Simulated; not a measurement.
**BiTeI (P3m1): a many-body input that goes wrong, and its mend**

Aim: the G0W0 gap of BiTeI (P3m1). The first input has a fault.

Calculated with an electronic-structure code; G0W0 on LDA, plane waves, PAW; PAW set soft_1.

## Step 1: The starting structure

The structure is trigonal, space group P3m1 (No. 156). The conventional cell has a = 4.339 Å, b = 4.339 Å, c = 6.854 Å, α = 90.00°, β = 90.00°, γ = 120.00°. Nearest to Bi lie 3 Te at 3.02 Å and 3 I at 3.25 Å. Nearest to Te lie 3 Bi at 3.02 Å. I has 3 Bi at 3.25 Å nearest. Farther neighbours and most contacts between anions are not listed.

Geometry: measured lattice cell, ions relaxed with LDA; the structure entry is the Materials Project's. The runs that relaxed it are not among those shown. Spin-orbit coupling is left out unless a step names it. The default PAW set here is soft_1. Its files were made with PBE.

## Step 2: First try

input.yaml

```yaml
crystal:
  lattice:
    - [4.3391, 0.0, 0.0]
    - [-2.16955, 3.757771, 0.0]
    - [0.0, 0.0, 6.854]
  atoms:
    - { symbol: Bi, position: [0.0, 0.0, 0.921036962] }
    - { symbol: Te, position: [0.6666666667, 0.3333333333, 0.6749445751] }
    - { symbol: I, position: [0.3333333333, 0.6666666667, 0.2233184529] }
kpoints:
  mp_grid: { grid: [6, 6, 2] }
hamiltonian:
  xc: lda
  pseudopotentials: { kind: paw_fr, paw: { folder: soft_1 }, xc_functional: pbe }
scf:
  occupations: { method: fixed }
magnetization:
  noncollinear: true
  spin_orbit: true
gw:
  n_empty_bands: 117
  ecut_chi: 60
  qp_bands: [v2, c2]
  qp_kpoints: band_edges
  screening: { model: contour_deformation }
```

Started as:

```console
dft run input.yaml --threads 3 --pin off --max-ram 92160MiB --backend cpu --events-out ev --progress --plain --runs-dir out
```

Numbers of over 12 decimals in the logs are rounded to 6 here.

The log of the run:

```text
Error: gw: with magnetization.noncollinear: true — the χ₀/Σ pipeline is wired for the unpolarised channel only — spinor oscillator elements and the per-channel sum are not implemented; use an unpolarised deck
```

The job ended after 0.05 s (3 threads of AMD EPYC 7R13 (Zen 3), shared host; peak memory 0.039 GiB).

Q: What is the fault?

The input was rejected at the start.

The program's message: “Error: gw: with magnetization.noncollinear: true — the χ₀/Σ pipeline is wired for the unpolarised channel only — spinor oscillator elements and the per-channel sum are not implemented; use an unpolari …”

The fault: spin-orbit coupling. The physics allows it, but this program's G0W0 has no spinor form; spin-orbit coupling is taken from a separate density-functional step.

## Step 3: A better input

G0W0 replaces the xc potential by the self-energy, built once from these orbitals. Only a window of levels is corrected, while the sums run over the empty bands that the input names. This step takes PAW set soft_1 files.

input.yaml, as its differences from that of step 2:

```diff
@@ -13,8 +13,5 @@
   xc: lda
-  pseudopotentials: { kind: paw_fr, paw: { folder: soft_1 }, xc_functional: pbe }
+  pseudopotentials: { kind: paw, paw: { folder: soft_1 }, xc_functional: pbe }
 scf:
   occupations: { method: fixed }
-magnetization:
-  noncollinear: true
-  spin_orbit: true
 gw:
```

Started as:

```console
dft run input.yaml --threads 3 --pin off --max-ram 92160MiB --backend cuda --events-out ev --progress --plain --runs-dir out --devices 1 --max-vram 13GiB
```

The log of the run:

```text
GPUs: using 1 of 1 available (devices: 1).
[...]
device memory: the entry about to start is reckoned to put 0.9 GiB on a device that reports 47.2 GiB free (of which the cap on the GPU budget leaves the run 13.0 GiB)
GPU FFT provider: cuFFT
GPU libraries: cuBLAS 13.8.2, cuFFT 12.4.0, cuSOLVER 12.3.4
Crystal: 3 atoms, lattice volume = 111.757 Å³
Basis set: ecut = 420 eV, 2213 PW (Γ)
Bands: 29, of which v1, the nominal top of the filled ones, is band 24 counted from 1 (23 counted from 0)
Symmetry: 6 space group operations
[...]
k-points: 14 of 72 (time reversal used)
[...]
GPU buffer pool allocated for 43200 grid points (all kernels)
GPU transforms: local potential and band sums: pruned to the plane-wave sphere, on 30×30×45
[...]
SCF iter   1: F=—  HF=-26274.070321 eV  |F-HF|=—  |Δ(HF+E_count)|=         —  Δρ=4.55e-2  dr2=1.19e1  ethr=3.10e-3  ⟨swp⟩=5.0  Hψ=1507  notcnv=0  defer=33
[...]
0    23      6.1986   -15.9976     1.5905   -14.4373  0.7412     6.2287     6.2287  root
     0    24      6.2768   -15.4070     1.4045   -14.1244  0.7396     6.3983     6.3987  root
     0    25      8.6019    -9.8110    -3.0015   -13.4107  0.7668     9.2067     9.2001  root
     0    26      9.1446   -10.3296    -3.0780   -14.0489  0.7565     9.7952     9.7858  root
     1    23      6.4222   -16.2686     1.5570   -14.7430  0.7452     6.4535     6.4536  root
     1    24      7.0369   -15.1195     0.6783   -14.6499  0.7574     7.2450     7.2456  root
     1    25      8.1500   -10.0289    -2.8349   -13.4855  0.7757     8.7778     8.7717  root
     1    26      8.8585   -10.0693    -2.9286   -13.6141  0.7627     9.4819     9.4746  root
[...]
13    23      6.2733   -16.3692     1.8513   -14.5103  0.7359     6.2656     6.2656  root
    13    24      6.6020   -16.3530     1.4828   -14.9575  0.7467     6.6891     6.6893  root
    13    25      8.9993    -8.9079    -3.1973   -12.6878  0.7660     9.5885     9.5818  root
    13    26      9.4981    -9.1231    -3.4282   -13.1968  0.7602    10.1537    10.1435  root
[key lines of the parts left out:]
SCF converged after 8 iterations
Free energy (F): -26272.032416 eV
Fermi energy:    7.036900 eV
```

The job ended after 13 s (1 × NVIDIA H100 80GB HBM3 (shared by 6 runs) with 3 threads; peak memory 1.2 GiB).

Reading the cycles: dr2 is the Hartree energy of the density residual (eV), the measure of convergence; HF is the Harris–Foulkes estimate of the energy, which meets the free energy F at convergence.

This step gave:

- bands summed: 141
- RPA ε∞ on this mesh (eigenvalues): 9.569, 13.99, 13.99
- plane waves in the screening matrix: 111
- q-points in the mesh: 72
- G0W0 gap on the mesh: 1.526 eV
- k of the valence top: 0, 0, -0.5
- k of the conduction bottom: 0, 0, -0.5
- starting gap on the mesh: 1.113 eV
- Z at the valence top: 0.7574
- Z at the conduction bottom: 0.7757
- least direct G0W0 gap on the computed points: 1.526 eV

The gap on the mesh goes from 1.11 eV to 1.53 eV, a correction of +0.41 eV. Between the two edge states, bare exchange in place of the xc potential would open the gap by 3.93 eV, and correlation takes back 3.51 eV.

## Step 4: Outcome

```yaml
first_try: refused after 0.05 s
better_run: G0W0 gap on the mesh 1.53 eV (6×6×2 mesh, 117 empty bands, screening to 60 eV, PAW set soft_1 files)
```

What this shows: The second run differs in: start and files. Bands and cutoff are finite, so the gap is not at the basis limit. The miss can reach some tenths of an eV and take either sign; the mesh is an error of its own. The 6×6×2 mesh is coarse for this cell (its supercell is 14 Å along the shortest edge). The RPA ε∞ on it, from the LDA start, is 9.57 and 13.99; such meshes misread the long-range screening, most where the gap is narrow. Where an edge is built on 6p states of lead, bismuth or thallium, scalar-relativistic gaps usually stand too wide, by a few tenths to over one eV. The many-body steps are scalar-relativistic: spin-orbit coupling is not in them.

[Paths, hosts, dates, memory and timing lines, banners, echoed tables and standing remarks are left out of the program output.]

[Logs are printed without paths, hosts, clocks, repeated set-up lines and the standing remarks that a program may print on its own settings, such as how far it seeks lower states.]

[Runs of the session that timed out or met a known fault of the program may be left out.]

[Cells called generated may have been cut or substituted from an entry of the Crystallography Open Database or the Materials Project.]

[Hosts, paths, dates, database ids (printed as entryN), source tags and the programs' standing remarks are cut or masked in the printed files.]
